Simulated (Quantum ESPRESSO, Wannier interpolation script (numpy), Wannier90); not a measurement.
# Ni: Hall response at cheaper and tighter settings, part 3 of 3

Aim: repeat the whole chain for Ni with tighter settings, and see what each step buys.

Quantum ESPRESSO and Wannier90; PBE, plane waves, spinors with spin–orbit coupling; Wannier interpolation.

So far. Step 10 (The state with spin–orbit coupling, Quantum ESPRESSO): Against the run before, the free energy moves by -38 meV an atom.

### Step 12. Sums over the zone

Level of this step: Wannier interpolation of PBE plane-wave DFT on spinors with spin-orbit coupling, PseudoDojo norm-conserving fully relativistic potentials; rigid bands, intrinsic parts; majority spin along the axis (Wannier interpolation script (numpy)).

The same sums are made on Wannier90's model.

Contents of berry.in:

```
seed = w
model = wannier90
reduce_mesh = true
fermi_energy = 18.49384
temperature = 100
threads = 4
electrons = 10
moments = -0.000 -0.000 0.674
meshes = 48 48 48  104 104 104  152 152 152
outer_window = 9.16 59.89
frozen_window = 9.16 22.49
l_leaves_out = 2  # p shells of the metals
broadening = 0.1
plane = -0.5 -0.0 -0.5  1 0 0  0 0 1
plane_points = 61
node_window = 0.2
node_mesh = 14
```

On the command line:

```bash
python berry.py berry.in
```

What it wrote:

```text
Wannier interpolation of Berry-phase quantities

 bands 38, functions 18, k-points 512 (8 8 8), neighbours 8
 states in the outer window: 22 to 36; frozen: 10 to 12
 subspace: Omega_I = 10.6671 A^2 [...]; least singular value of the projections 2.37e-01; [...]; share on the trial orbitals 0.9721
 total spread 20.3397 A^2
   n      centre (A)                     spread (A^2)
   1    0.0000    0.0000    0.0000     1.8555
   2    0.0000    0.0000    0.0000     1.8601
   3    0.0000    0.0000    0.0000     1.9325
   4    0.0000    0.0000    0.0000     1.9509
   5    0.0000    0.0000    0.0000     1.9355
   6    0.0000    0.0000    0.0000     1.9482
[...]
sums are averaged over 16 operations of the point group (8 with time reversal)
 Fermi level of the model for 10 electrons at 100 K: 18.4975 eV (+4 meV from the typed one)
 model ready after 10 s

 anomalous Hall conductivity at the Fermi level (S/cm)
   mesh            T = 0: yz          zx          xy    |  T: yz          zx          xy       seconds   points summed
   48   48   48          0.0         0.0      2296.1  |         0.0         0.0      2340.8      14.9    110592
  104  104  104          0.0         0.0      2405.8  |         0.0         0.0      2441.8      13.5    100352
  152  152  152          0.0         0.0      2403.3  |         0.0         0.0      2467.4      37.4    281600
 mesh 48 48 48: spin Hall z:xy x:yz y:zx    1375.7    2190.2    1938.1; orbital    1484.8    1479.8    1404.1; Nernst   0.000   0.000   0.563
 mesh 104 104 104: spin Hall z:xy x:yz y:zx    1401.1    2226.4    1958.4; orbital    1502.6    1481.6    1385.9; Nernst   0.000   0.000   1.450
 mesh 152 152 152: spin Hall z:xy x:yz y:zx    1394.1    2223.0    1968.3; orbital    1512.7    1483.0    1373.3; Nernst   0.000   0.000   2.411
 largest part removed by the averaging on the shifted mesh 48 48 48 (noise of model and mesh): ahc 73, shc 111, ohc 69

 at the Fermi level, T = 100 K: states below 10.000, density of states 1.680 /eV a cell
 anomalous Nernst conductivity yz zx xy (A/(m K)):     0.000     0.000     2.411
 plasma energies xx yy zz (eV):    6.723    6.723    6.696
 spin moment of the model (muB):    0.000    0.000    0.644
 orbital moment about the atoms (muB):   0.0000   0.0000   0.0554
 spin Hall conductivity ((hbar/e) S/cm); rows current, columns field
   x         0.0        0.0        0.0
             0.0        0.0     2223.0
             0.0    -1968.3        0.0
   y         0.0        0.0    -2223.0
             0.0        0.0        0.0
          1968.3        0.0        0.0
   z         0.0     1394.1        0.0
         -1394.1        0.0        0.0
             0.0        0.0        0.0
 orbital (atom-centred) Hall conductivity ((hbar/e) S/cm); rows current, columns field
   x         0.0        0.0        0.0
             0.0        0.0     1483.0
             0.0    -1373.3        0.0
   y         0.0        0.0    -1483.0
             0.0        0.0        0.0
          1373.3        0.0        0.0
   z         0.0     1512.7        0.0
         -1512.7        0.0        0.0
             0.0        0.0        0.0
[...]
curvature map on 61 x 61 points: largest |Omega| x y z (A^2)      512.4      592.2     1692.2

 touching points of neighbouring bands within 0.2 eV: 32 found (9 s; the search isn't exhaustive)
    k (fractional)              lower band  E-EF (eV)  Chern number
   0.4675   0.4648  -0.0678        8       0.026 line or unresolved
   0.1062   0.1062  -0.2639       11      -0.022 line or unresolved
  -0.1062  -0.1062   0.2639       11      -0.022 line or unresolved
   0.4651   0.4670  -0.0678        8       0.026 line or unresolved
   0.3701   0.3701   0.2639       11      -0.022 line or unresolved
   0.3584   0.3584   0.0000       11      -0.061       +1
  -0.3584  -0.3584   0.0000       11      -0.061       -1
  -0.3701  -0.3701  -0.2639       11      -0.022 line or unresolved
   0.3474   0.0202   0.3677       10      -0.174 line or unresolved
   0.0202   0.3474   0.3677       10      -0.174 line or unresolved
  -0.1062  -0.3701   0.0000       11      -0.022 line or unresolved
  -0.3701  -0.1062   0.0000       11      -0.022 line or unresolved
   0.4599  -0.4743  -0.0144        8       0.026 line or unresolved
  -0.4743   0.4599  -0.0144        8       0.026 line or unresolved
   0.3790   0.3790   0.0000       10      -0.025       -1
  -0.3991  -0.0320  -0.3892        9      -0.101       -1
  -0.0320  -0.3991  -0.3892        9      -0.101       -1
  -0.0487   0.4513  -0.5000        8       0.010       -1
   0.4513  -0.0487  -0.5000        8       0.010       -1
   0.1062   0.3701   0.0000       11      -0.022 line or unresolved
   0.3701   0.1062   0.0000       11      -0.022 line or unresolved
  -0.3922  -0.3922  -0.0132        9      -0.027       -1
   0.0487  -0.4513   0.5000        8       0.010       +1
  -0.4513   0.0487   0.5000        8       0.010       +1
  -0.3790  -0.3790   0.0000       10      -0.025       +1
   0.4628  -0.4699  -0.0071        8       0.026 line or unresolved
  -0.4699   0.4628  -0.0071        8       0.026 line or unresolved
  -0.0533   0.3595   0.3062        9      -0.156 line or unresolved
   0.3595  -0.0533   0.3062        9      -0.156 line or unresolved
  -0.4727  -0.4608   0.0665        8       0.026 line or unresolved
  -0.0005  -0.3872  -0.3877        8      -0.053 line or unresolved
  -0.3872  -0.0005  -0.3877        8      -0.053 line or unresolved

 done after 89 s
```

It took 89 s on 4 threads of Arm Neoverse V2, shared host; peak memory 0.5 GiB; 5.1 min of CPU time.

The model follows the run's bands within 1.5 eV of the Fermi energy to 7.8 meV r.m.s. and 57 meV at worst, inside the 50 and 400 meV that were set as limits.

On the meshes from coarse to fine the Hall conductivity along the spin axis at 100 K reads 2341, 2442 and 2467 S/cm. The last step changes it by about 1 %, so at the Fermi energy the sum has settled for this model.

On the meshes from coarse to fine the spin Hall component z:xy at 100 K reads 1376, 1401 and 1394 (hbar/e) S/cm. The last step changes it by under 1 %, so at the Fermi energy the sum has settled for this model.

### Step 13. Side by side

```csv
run,Hall conductivity along the spin axis (S/cm),spin Hall conductivity ((hbar/e) S/cm),"miss along the path near the Fermi energy, r.m.s. (eV)"
"1006.8 eV, SCF 8×8×8, Wannier 5×5×5",2425,1369,0.0318
"1129.3 eV, SCF 10×10×10, Wannier 7×7×7",2387,1365,0.0177
"1333.4 eV, SCF 13×13×13, Wannier 8×8×8",2467,1394,0.0078
```

The runs together. Anomalous Hall conductivity against shift of the Fermi energy, zero at the neutral filling:

```csv
shift of the Fermi energy (eV),"1006.8 eV, SCF 8×8×8, Wannier 5×5×5 (S/cm)","1129.3 eV, SCF 10×10×10, Wannier 7×7×7 (S/cm)","1333.4 eV, SCF 13×13×13, Wannier 8×8×8 (S/cm)"
-1.50,-1618,-1451,-1239
-1.35,-388,-470,-402
-1.20,-693,-723,-457
-1.05,-1556,-1510,-1057
-0.95,-1866,-1930,-1304
-0.80,-3306,-2702,-2662
-0.65,-2199,-1405,-2792
-0.50,-587,-446,-652
-0.35,-282,-84,-192
-0.20,129,484,363
-0.05,1586,2311,2243
0.00,2425,2387,2467
0.05,2267,1927,1873
0.20,1399,1290,1298
0.35,689,621,592
0.50,290,272,261
0.65,193,186,176
0.80,140,137,128
0.95,106,105,97.4
1.05,90.4,90.1,82.9
1.20,72.7,72.7,66.4
1.35,59.9,59.8,54.2
1.50,50.2,49.9,44.7
```

### Step 14. Summary of results

```
Hall conductivity along the spin axis, 1006.8 eV, SCF 8×8×8, Wannier 5×5×5    : 2425 S/cm
Hall conductivity along the spin axis, 1129.3 eV, SCF 10×10×10, Wannier 7×7×7 : 2387 S/cm
Hall conductivity along the spin axis, 1333.4 eV, SCF 13×13×13, Wannier 8×8×8 : 2467 S/cm
```

**Reading.** From the first to the last of the runs compared the Hall conductivity along the spin axis goes from 2425 to 2467 S/cm; the last two runs agree within 4 %. The spin Hall value goes 1369 → 1365 → 1394. The net moment goes 0.70 → 0.72 → 0.63 μB, and the miss along the path 32 → 18 → 7.8 meV. Only the intrinsic part is computed; wherever there are carriers, scattering adds side-jump and skew parts of either sign. The typed magnetic state was kept.

Computed beside measured (counted along the magnetisation):

```csv
run,computed (S/cm),measured,ratio
"1006.8 eV, SCF 8×8×8, Wannier 5×5×5",-2425,-646,3.75
"1129.3 eV, SCF 10×10×10, Wannier 7×7×7",-2387,-646,3.70
"1333.4 eV, SCF 13×13×13, Wannier 8×8×8",-2467,-646,3.82
```

**Verdict.** The last run gives 3.82 of the measured value, a clear miss. The cited paper computes -2203 S/cm itself, close to the value here, so the miss is not peculiar to this run. The direction of the moments in the measurement isn't matched here. Measured values hold side-jump and skew-scattering parts, disorder and temperature, and differ between samples; the intrinsic part is sensitive to where the functional puts states near the Fermi energy.

[Logs and program files are shortened in this print: banners, set-up blocks, solver, clock and traceback lines can be left out without a mark of their own.]

[Logs are printed without paths, hosts, clocks, repeated set-up lines and the standing remarks that a program may print on its own settings, such as how far it seeks lower states.]

[Hosts, paths, dates, database ids (printed as entryN), source tags and the programs' standing remarks are cut or masked in the printed files.]

[Where a cell is said to come from a database of computed structures, the database is the Materials Project.]

[Lattice constants of own cells that a recipe calls measured were typed without a cited source.]

[This study's Quantum ESPRESSO runs used version 7.5.]
